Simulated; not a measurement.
**Na_i (6-fold void) (+1) in a 60-atom cell of Na3BrO (Pm-3m)**

Aim: the structure, spin and electronic states of Na_i (6-fold void) in Na3BrO (Pm-3m) with charge +1. The model is a cell of 60 host atoms with 1 Na put in.

Method: plane-wave PAW DFT, PBEsol; relaxation and single points of a defect supercell at fixed charge in a uniform background.

### 1. Starting point

The cell holds 61 atoms: 37 Na, 12 Br and 12 O. Cell: a = 10.156 Å, b = 12.847 Å, c = 9.084 Å, α = 90.0°, β = 90.0°, γ = 108.4°. It derives from Na3BrO (space group Pm-3m). Nearest the centre at fractional (0.833, 0.583, 0.000): Na61 at 0.00 Å, Na9 at 2.27 Å, Br42 at 2.27 Å, Na51 at 2.27 Å, Na36 at 2.27 Å, Br40 at 2.27 Å, Na37 at 2.27 Å, O15 at 3.21 Å. The cell carries charge +1.

Screening for the image-charge correction: ε∞ = 3.26, ε0 = 9.40, from a response run on this crystal (DFPT, PBEsol) at that run's own cell.

The cell's shortest repeat is 9.1 Å.

### 2. Relaxation, PBEsol

Random displacements of about 0.05 Å break the site symmetry at the start, so that the relaxation can reach a distorted minimum if there is one. Forces are taken at one point at (¼, ¼, ¼). The cell holds 1 electron fewer than the neutral one, with a uniform background that keeps it neutral on the whole.

Input file qp1.relax/input.yaml:

```yaml
crystal:
  lattice:
    - [9.08406599, 4.54203299, 0.0]
    - [-9.08406599, 9.08406599, 0.0]
    - [0.0, 0.0, 9.08406599]
  atoms:
    - { symbol: Na, position: [0.16666667, 0.16666667, 0.25] }
    - { symbol: Na, position: [0.5, 0.0, 0.25] }
    - { symbol: Na, position: [0.83333333, 0.33333333, 0.25] }
    - { symbol: Na, position: [0.16666667, 0.41666667, 0.25] }
    - { symbol: Na, position: [0.5, 0.25, 0.25] }
    - { symbol: Na, position: [0.83333333, 0.08333333, 0.25] }
    - { symbol: Na, position: [0.0, 0.25, 0.0] }
    - { symbol: Na, position: [0.33333333, 0.08333333, 0.0] }
    - { symbol: Na, position: [0.66666667, 0.41666667, 0.0] }
    - { symbol: Br, position: [0.0, 0.0, 0.0] }
    - { symbol: Br, position: [0.33333333, 0.33333333, 0.0] }
    - { symbol: Br, position: [0.66666667, 0.16666667, 0.0] }
    - { symbol: O, position: [0.0, 0.25, 0.25] }
    - { symbol: O, position: [0.33333333, 0.08333333, 0.25] }
    - { symbol: O, position: [0.66666667, 0.41666667, 0.25] }
    - { symbol: Na, position: [0.16666667, 0.16666667, 0.75] }
    - { symbol: Na, position: [0.5, 0.0, 0.75] }
    - { symbol: Na, position: [0.83333333, 0.33333333, 0.75] }
    - { symbol: Na, position: [0.16666667, 0.41666667, 0.75] }
    - { symbol: Na, position: [0.5, 0.25, 0.75] }
    - { symbol: Na, position: [0.83333333, 0.08333333, 0.75] }
    - { symbol: Na, position: [0.0, 0.25, 0.5] }
    - { symbol: Na, position: [0.33333333, 0.08333333, 0.5] }
    - { symbol: Na, position: [0.66666667, 0.41666667, 0.5] }
    - { symbol: Br, position: [0.0, 0.0, 0.5] }
    - { symbol: Br, position: [0.33333333, 0.33333333, 0.5] }
    - { symbol: Br, position: [0.66666667, 0.16666667, 0.5] }
    - { symbol: O, position: [0.0, 0.25, 0.75] }
    - { symbol: O, position: [0.33333333, 0.08333333, 0.75] }
    - { symbol: O, position: [0.66666667, 0.41666667, 0.75] }
    - { symbol: Na, position: [0.16666667, 0.66666667, 0.25] }
    - { symbol: Na, position: [0.5, 0.5, 0.25] }
    - { symbol: Na, position: [0.83333333, 0.83333333, 0.25] }
    - { symbol: Na, position: [0.16666667, 0.91666667, 0.25] }
    - { symbol: Na, position: [0.5, 0.75, 0.25] }
    - { symbol: Na, position: [0.83333333, 0.58333333, 0.25] }
    - { symbol: Na, position: [0.0, 0.75, 0.0] }
    - { symbol: Na, position: [0.33333333, 0.58333333, 0.0] }
    - { symbol: Na, position: [0.66666667, 0.91666667, 0.0] }
    - { symbol: Br, position: [0.0, 0.5, 0.0] }
    - { symbol: Br, position: [0.33333333, 0.83333333, 0.0] }
    - { symbol: Br, position: [0.66666667, 0.66666667, 0.0] }
    - { symbol: O, position: [0.0, 0.75, 0.25] }
    - { symbol: O, position: [0.33333333, 0.58333333, 0.25] }
    - { symbol: O, position: [0.66666667, 0.91666667, 0.25] }
    - { symbol: Na, position: [0.16666667, 0.66666667, 0.75] }
    - { symbol: Na, position: [0.5, 0.5, 0.75] }
    - { symbol: Na, position: [0.83333333, 0.83333333, 0.75] }
    - { symbol: Na, position: [0.16666667, 0.91666667, 0.75] }
    - { symbol: Na, position: [0.5, 0.75, 0.75] }
    - { symbol: Na, position: [0.83333333, 0.58333333, 0.75] }
    - { symbol: Na, position: [0.0, 0.75, 0.5] }
    - { symbol: Na, position: [0.33333333, 0.58333333, 0.5] }
    - { symbol: Na, position: [0.66666667, 0.91666667, 0.5] }
    - { symbol: Br, position: [0.0, 0.5, 0.5] }
    - { symbol: Br, position: [0.33333333, 0.83333333, 0.5] }
    - { symbol: Br, position: [0.66666667, 0.66666667, 0.5] }
    - { symbol: O, position: [0.0, 0.75, 0.75] }
    - { symbol: O, position: [0.33333333, 0.58333333, 0.75] }
    - { symbol: O, position: [0.66666667, 0.91666667, 0.75] }
    - { symbol: Na, position: [0.833333, 0.583333, 0.0] }
  host:
    repeats: [1, 2, 2]
    atoms:
      - { symbol: Na, position: [0.16666667, 0.33333333, 0.5] }
      - { symbol: Na, position: [0.5, 0.0, 0.5] }
      # ... 13 more atoms of the perfect host
total_charge: 1
basis:
  ecutwfc: 420
  xc_grid: 2
hamiltonian:
  xc: pbesol
kpoints:
  mp_grid: { grid: [1, 1, 1], shift: [0.25, 0.25, 0.25] }
scf:
  occupations: { method: fixed }
  max_iter: 100
output:
  forces: true
  charged_corrections:
    epsilon: 3.26
    static_epsilon: 9.4
    defect_position: [0.833333, 0.583333, 0.0]
relax:
  f_tol: 0.02
  max_steps: 80
  random_displacement: { amplitude: 0.05, seed: 6574 }
checkpoint:
  write: "../qp1.relax.run"
  compress: false
  write_wavefunctions: true
  write_every: 100000
```

The run is started by

```
$ dft run input.yaml --threads 4 --pin off --max-ram 7536MiB --backend cpu --events-out ev --progress --plain --runs-dir out
```

Numbers of over 12 decimals in the logs are rounded to 6 here.

The log of the run:

```text
[... repeated set-up lines and file paths are left out, and long positions are rounded to six places ...]
Engine: dft, aarch64-unknown-linux-gnu
Pseudopotentials: kind: paw
Pseudopotential: Na, paw, valence charge 9, recommended cutoff 420 eV (normal), Na.paw
Pseudopotential: Br, paw, valence charge 7, recommended cutoff 420 eV (normal), Br.paw
Pseudopotential: O, paw, valence charge 6, recommended cutoff 420 eV (normal), O.paw
Functional definition: PBEsol
  exchange = pbesol_x
  correlation = pbesol_c
Crystal: 61 atoms, lattice volume = 1124.429 Å³
Basis set: ecut = 420 eV, 22007 PW (Γ), exchange–correlation on 144×180×128 points (8 copies of the dense FFT grid, shifted against one another)
Bands: 305, of which v1, the nominal top of the filled ones, is band 244 counted from 1 (243 counted from 0)
Symmetry: 1 space group operations
k-points: 1
Non-local potential: Na, projectors of the file, l = 0: 3, l = 1: 2, l = 2: 1
Non-local potential: Br, projectors of the file, l = 0: 2, l = 1: 2, l = 2: 2
Non-local potential: O, projectors of the file, l = 0: 2, l = 1: 2, l = 2: 1
PAW form: soft (Blöchl's): semilocal exchange-correlation on the pseudo side does not see the compensation charge
PAW frozen core: Na, regenerated for the run's functional, and the local potential with it (the file was generated under x = pbe(κ = 0.804, μ = 0.219515), c = pbe(β = 0.066725))
PAW frozen core: Br, regenerated for the run's functional, and the local potential with it (the file was generated under x = pbe(κ = 0.804, μ = 0.219515), c = pbe(β = 0.066725))
PAW frozen core: O, regenerated for the run's functional, and the local potential with it (the file was generated under x = pbe(κ = 0.804, μ = 0.219515), c = pbe(β = 0.066725))
PAW one-centre angular grid: Na, 110 points (default); XC on 64 Gauss nodes
PAW one-centre angular grid: Br, 110 points (default); XC on 64 Gauss nodes
PAW one-centre angular grid: O, 110 points (default); XC on 64 Gauss nodes
Initial density: superposition of atomic densities (neutral atoms scaled as one to the charged cell's electrons: chi_scale 0, normalization atom), corrected by the library's trained network
Initial wavefunctions: pseudopotential atomic-orbital guess
Functional: x = pbesol(κ = 0.804, μ = 0.123457), c = pbesol(β = 0.046)
SCF iter   1: F=—  HF=-94228.452010 eV  |F-HF|=—  |Δ(HF+E_count)|=         —  Δρ=4.87e-3  dr2=3.21e-1  ethr=1.77e-3  ⟨swp⟩=5.0  Hψ=861  notcnv=0  defer=59
preconditioner: auto → Resta (q_TF=auto, 2.374 Å⁻¹)  ε∞=3.0  [insulator: Δε(μ)=2.478 eV  Ē_g=10.773 eV  n_scr=252 (ndim 8)  ℏωp=15.2 eV  f_vac=0.014  ε∞_Penn≈3.0]
SCF iter   2: F=—  HF=-94228.372294 eV  |F-HF|=—  |Δ(HF+E_count)|=   7.97e-2  Δρ=2.21e-3  dr2=8.85e-2  ethr=6.58e-5  ⟨swp⟩=2.0  Hψ=422  notcnv=0  defer=59
SCF iter   3: F=—  HF=-94228.351788 eV  |F-HF|=—  |Δ(HF+E_count)|=   2.05e-2  Δρ=1.31e-3  dr2=2.65e-2  ethr=1.81e-5  ⟨swp⟩=2.0  Hψ=343  notcnv=0  defer=59
SCF iter   4: F=—  HF=-94228.342071 eV  |F-HF|=—  |Δ(HF+E_count)|=   9.72e-3  Δρ=3.65e-4  dr2=2.18e-3  ethr=5.44e-6  ⟨swp⟩=2.0  Hψ=343  notcnv=0  defer=59
SCF iter   5: F=—  HF=-94228.340454 eV  |F-HF|=—  |Δ(HF+E_count)|=   1.62e-3  Δρ=1.88e-4  dr2=3.60e-4  ethr=4.46e-7  ⟨swp⟩=3.0  Hψ=508  notcnv=0  defer=59
SCF iter   6: F=—  HF=-94228.340448 eV  |F-HF|=—  |Δ(HF+E_count)|=   5.98e-6  Δρ=1.06e-4  dr2=1.18e-4  ethr=7.37e-8  ⟨swp⟩=2.0  Hψ=342  notcnv=0  defer=59
SCF iter   7: F=-94228.340445 eV  HF=-94228.340444 eV  |F-HF|=1.49e-6  |Δ(HF+E_count)|=   4.45e-6  Δρ=2.31e-5  dr2=6.56e-6  ethr=2.05e-9  ⟨swp⟩=2.0  Hψ=895  notcnv=0
SCF 1 converged in 7 iterations: F = -94228.340445 eV  dr2 = 6.56e-6
  greatest PAW one-centre occupation: 1.001 electrons in one spin orbital (limit 2), on the Na atom at site 60 (counted from 0), in its partial waves of l = 1
relax step   1: F+E_penalty+E_count = -94228.34044519 eV  Δ(F+E_penalty+E_count) = +0.000e0 eV  max|allowed force component| = 2.989e0 eV/Å  Δτ_max = 0.0000 Å  (7 SCF iters, dr2 threshold 1.00e-5 eV, accepted)
[... the SCF cycles and remarks between the steps are left out from here to the last step ...]
relax step   2: F+E_penalty+E_count = -94230.16011159 eV  Δ(F+E_penalty+E_count) = -1.820e0 eV  max|allowed force component| = 1.575e0 eV/Å  Δτ_max = 0.1945 Å  (6 SCF iters, dr2 threshold 1.00e-4 eV, accepted)
relax step   3: F+E_penalty+E_count = -94231.17714297 eV  Δ(F+E_penalty+E_count) = -1.017e0 eV  max|allowed force component| = 7.726e-1 eV/Å  Δτ_max = 0.1965 Å  (6 SCF iters, dr2 threshold 1.00e-4 eV, accepted)
relax step   4: F+E_penalty+E_count = -94231.54526375 eV  Δ(F+E_penalty+E_count) = -3.681e-1 eV  max|allowed force component| = 2.540e-1 eV/Å  Δτ_max = 0.2000 Å  (6 SCF iters, dr2 threshold 1.00e-4 eV, accepted)
relax step   5: F+E_penalty+E_count = -94231.64486247 eV  Δ(F+E_penalty+E_count) = -9.960e-2 eV  max|allowed force component| = 1.630e-1 eV/Å  Δτ_max = 0.2000 Å  (7 SCF iters, dr2 threshold 6.98e-6 eV, accepted)
relax step   6: F+E_penalty+E_count = -94231.70216160 eV  Δ(F+E_penalty+E_count) = -5.730e-2 eV  max|allowed force component| = 5.904e-2 eV/Å  Δτ_max = 0.2000 Å  (7 SCF iters, dr2 threshold 2.87e-6 eV, accepted)
relax step   7: F+E_penalty+E_count = -94231.73110310 eV  Δ(F+E_penalty+E_count) = -2.894e-2 eV  max|allowed force component| = 8.980e-2 eV/Å  Δτ_max = 0.2000 Å  (8 SCF iters, dr2 threshold 4.57e-7 eV, accepted)
relax step   8: F+E_penalty+E_count = -94231.76834533 eV  Δ(F+E_penalty+E_count) = -3.724e-2 eV  max|allowed force component| = 1.064e-1 eV/Å  Δτ_max = 0.1989 Å  (8 SCF iters, dr2 threshold 1.06e-6 eV, accepted)
relax step   9: F+E_penalty+E_count = -94231.80794937 eV  Δ(F+E_penalty+E_count) = -3.960e-2 eV  max|allowed force component| = 9.396e-2 eV/Å  Δτ_max = 0.1956 Å  (6 SCF iters, dr2 threshold 1.13e-5 eV, accepted)
relax step  10: F+E_penalty+E_count = -94231.84271882 eV  Δ(F+E_penalty+E_count) = -3.477e-2 eV  max|allowed force component| = 1.245e-2 eV/Å  Δτ_max = 0.1302 Å  (6 SCF iters, dr2 threshold 6.89e-6 eV, accepted)
relax step  11: F+E_penalty+E_count = -94231.84272164 eV  Δ(F+E_penalty+E_count) = -2.817e-6 eV  max|allowed force component| = 1.250e-2 eV/Å  Δτ_max = 0.0000 Å  (4 SCF iters, accepted)
relax step  12: F+E_penalty+E_count = -94231.84291558 eV  Δ(F+E_penalty+E_count) = -1.939e-4 eV  max|allowed force component| = 2.857e-2 eV/Å  Δτ_max = 0.0349 Å  (8 SCF iters, accepted)
relax step  13: F+E_penalty+E_count = -94231.84398337 eV  Δ(F+E_penalty+E_count) = -1.068e-3 eV  max|allowed force component| = 1.333e-3 eV/Å  Δτ_max = 0.0094 Å  (5 SCF iters, dr2 threshold 8.16e-7 eV, accepted)
iter 1 solved again at ethr=8.33e-11 eV; its pass at ethr=3.10e-3 eV (dr2=4.07e-7 eV) is discarded
SCF iter   1: F=—  HF=-94231.843604 eV  |F-HF|=—  |Δ(HF+E_count)|=         —  Δρ=7.53e-6  dr2=4.15e-7  ethr=8.33e-11  ⟨swp⟩=3.0  Hψ=926  notcnv=0  defer=57
SCF iter   2: F=—  HF=-94231.843983 eV  |F-HF|=—  |Δ(HF+E_count)|=   3.79e-4  Δρ=4.15e-6  dr2=1.52e-7  ethr=8.33e-11  ⟨swp⟩=3.0  Hψ=608  notcnv=0  defer=57
SCF iter   3: F=-94231.843983 eV  HF=-94231.843983 eV  |F-HF|=2.46e-8  |Δ(HF+E_count)|=   6.12e-8  Δρ=2.41e-6  dr2=5.88e-8  ethr=2.05e-11  ⟨swp⟩=3.0  Hψ=790  notcnv=0
SCF 14 converged in 3 iterations: F = -94231.843983 eV  dr2 = 5.88e-8
relax step  14: F+E_penalty+E_count = -94231.84398341 eV  Δ(F+E_penalty+E_count) = -4.587e-8 eV  max|allowed force component| = 1.317e-3 eV/Å  Δτ_max = 0.0000 Å  (3 SCF iters, accepted)
NSCF: frozen V_eff on 1 k-points
the band table was solved once a step of the walk had ended and its energy, with any forces and stress, was formed, with the checks that follow a solve (1252 applications of the Hamiltonian). They found nothing against the state; [...]
SCF converged after 3 iterations
Free energy (F): -94231.843983 eV
Harris-Foulkes:  -94231.843983 eV  (|F-HF|=2.46e-8)
Internal energy: -94231.843983 eV  (E = F + TS)
E sigma→0 (E₀):  -94231.843983 eV
Fermi energy:    3.711178 eV
--- Per-component energies (eV) ---
  E_band       = -7740.062297
  E_kinetic    = 8180.262222
  E_local      = -54812.912503  (includes V_loc(G=0)·N_el)
  E_nonlocal   = 5720.514111
  E_hartree    = 19700.348626
  E_xc         = -5454.528311
  E_vxc        = -4233.463505  (∫ρ·V_xc dr)
  E_paw        = -37630.067263  (= ΣΔE_a)
  E_vpaw       = -1995.189552  (= ΣTr[D̂ρ^β])
  E_aug_tail   = 0.028094  (compensation charges beyond the density's cutoff)
  E_ewald      = -29939.043326
  E_core_change = 3.554368  (= ΣΔE_core)
  E_smearing   = -0.000000  (= −TS)
  E_closure    = -0.000000  (closes the sum)
  E_deformation_potential = 11.616308  (in the stress; not in F)
  Σ components = -94231.843983   (vs F -94231.843983, Δ=0.00e0)
--- Forces (eV/Å), atoms counted from 1 ---
  atom   1  Na    -0.00006561    -0.00076796    -0.00044886
  atom   2  Na     0.00051590     0.00012851     0.00004011
  [... 6 atoms left out ...]
  atom   9  Na    -0.00010171    -0.00113345     0.00009004
  [... 5 atoms left out ...]
  atom  15  O      0.00057440    -0.00042421     0.00044970
  [... 14 atoms left out ...]
  atom  30  O      0.00025649    -0.00034209     0.00046973
  [... 5 atoms left out ...]
  atom  36  Na     0.00055367    -0.00018128    -0.00095347
  atom  37  Na    -0.00002214    -0.00001935     0.00048902
  [... 2 atoms left out ...]
  atom  40  Br     0.00043060     0.00037497    -0.00112907
  [... 1 atom left out ...]
  atom  42  Br     0.00050239     0.00042780    -0.00100512
  atom  43  O     -0.00071976     0.00099025     0.00004642
  [... 7 atoms left out ...]
  atom  51  Na    -0.00010352    -0.00053220     0.00096452
  [... 9 atoms left out ...]
  atom  61  Na    -0.00049891    -0.00079842     0.00119837
  max |Σ_I F_I| component: 9.98e-5 eV/Å
--- Charged-cell corrections in eV (Makov–Payne, q = +1.000 e, ε = 9.400) ---
  F (periodic)     = -94231.843983  (uncorrected; the corrections below are reported, never added to it)
  E_corr1          = +0.204511  (monopole, q²α_M/2εL)
  F Makov-Payne    = -94231.639472  (F + E_corr1; no measured alignment; for a localised charge, not one spread in a band: unchecked)
  no potential alignment in this run, which stands beside a crystal: run the host's input off dft write-host-input, and read the two finished runs by dft place-levels (neither reads a slab, a wire or a sheet, whose cell leaves a vacuum)
--- Band table (eV) ---
  k-point 0: bands = ["-47.1830", "-47.1174", "-46.6971", "-46.6967", [... 297 left out ...] "11.3787", "11.3951", "11.4222", "11.4751"]
--- Relaxed structure (14 steps of the walk, 14 accepted, 0 SCFs on fresh bases) ---
  F+E_penalty+E_count = -94231.84398341 eV   max|allowed force component| = 1.317e-3 eV/Å
  atoms:
    - { symbol: Na, position: [0.166394, 0.164784, 0.245770] }
    - { symbol: Na, position: [0.500679, 0.002208, 0.245704] }
    [... 6 atoms left out ...]
    - { symbol: Na, position: [0.647348, 0.395312, -0.008558] }
    [... 5 atoms left out ...]
    - { symbol: O, position: [0.686436, 0.435702, 0.245745] }
    [... 14 atoms left out ...]
    - { symbol: O, position: [0.667582, 0.416453, 0.745615] }
    [... 5 atoms left out ...]
    - { symbol: Na, position: [0.833423, 0.583566, 0.376640] }
    - { symbol: Na, position: [0.019740, 0.771773, -0.008440] }
    [... 2 atoms left out ...]
    - { symbol: Br, position: [0.012299, 0.492031, -0.016541] }
    [... 1 atom left out ...]
    - { symbol: Br, position: [0.654555, 0.674616, -0.016356] }
    - { symbol: O, position: [-0.019378, 0.731260, 0.245698] }
    [... 7 atoms left out ...]
    - { symbol: Na, position: [0.833518, 0.583489, 0.745631] }
    [... 9 atoms left out ...]
    - { symbol: Na, position: [0.833636, 0.583438, 0.114772] }
```

Elapsed: 3.3 min, on 4 threads of Arm Neoverse V1, shared host; peak memory 2.1 GiB; 13 min of CPU time.

Relaxation path:

```
step  energy less that of the first step (eV)  largest force component (eV/Å)
   1                                   0.0000                          2.9888
   2                                  -1.8197                          1.5753
   3                                  -2.8367                          0.7726
   4                                  -3.2048                          0.2540
   5                                  -3.3044                          0.1630
   6                                  -3.3617                          0.0590
   7                                  -3.3907                          0.0898
   8                                  -3.4279                          0.1064
   9                                  -3.4675                          0.0940
  10                                  -3.5023                          0.0124
  11                                  -3.5023                          0.0125
  12                                  -3.5025                          0.0286
  13                                  -3.5035                          0.0013
  14                                  -3.5035                          0.0013
```

The atoms that moved most (Å, from the sites as typed, ahead of the random displacement, the mean shift of all atoms taken out):

```
atom      dx      dy      dz  length
Na36  -0.002   0.000   1.152   1.152
Na61   0.001   0.000   1.044   1.044
Na37  -0.019   0.285  -0.075   0.296
 Na9   0.018  -0.284  -0.076   0.294
Na24   0.019  -0.285   0.000   0.286
Na52  -0.018   0.285   0.001   0.285
 O15   0.006   0.261  -0.037   0.263
 O43  -0.006  -0.260  -0.038   0.263
```

The largest force component ends at 0.0013 eV/Å, within the tolerance of 0.02 eV/Å. The energy fell by 3.50 eV, counted from the randomly displaced start.

Neighbours of Na61 at the end:

```
atom  distance (Å)
 O43         2.336
 O15         2.336
Na36         2.379
Br40         2.728
Br42         2.729
 Na9         2.790
Na37         2.791
Na51         3.353
Na31         3.379
Na32         3.381
 Na3         3.405
Na33         3.407
```

(Part 1 of 2 ends here.)

[Logs are printed without paths, hosts, clocks, repeated set-up lines and the standing remarks that a program may print on its own settings, such as how far it seeks lower states.]

[Hosts, paths, dates, database ids (printed as entryN), source tags and the programs' standing remarks are cut or masked in the printed files.]

[A defect's name tells the site on which it was built; relaxed atoms can leave that site.]

[For some hosts the program warned that the k-mesh of the response run may be too coarse for force constants and the static dielectric constant; such warnings are not shown here.]
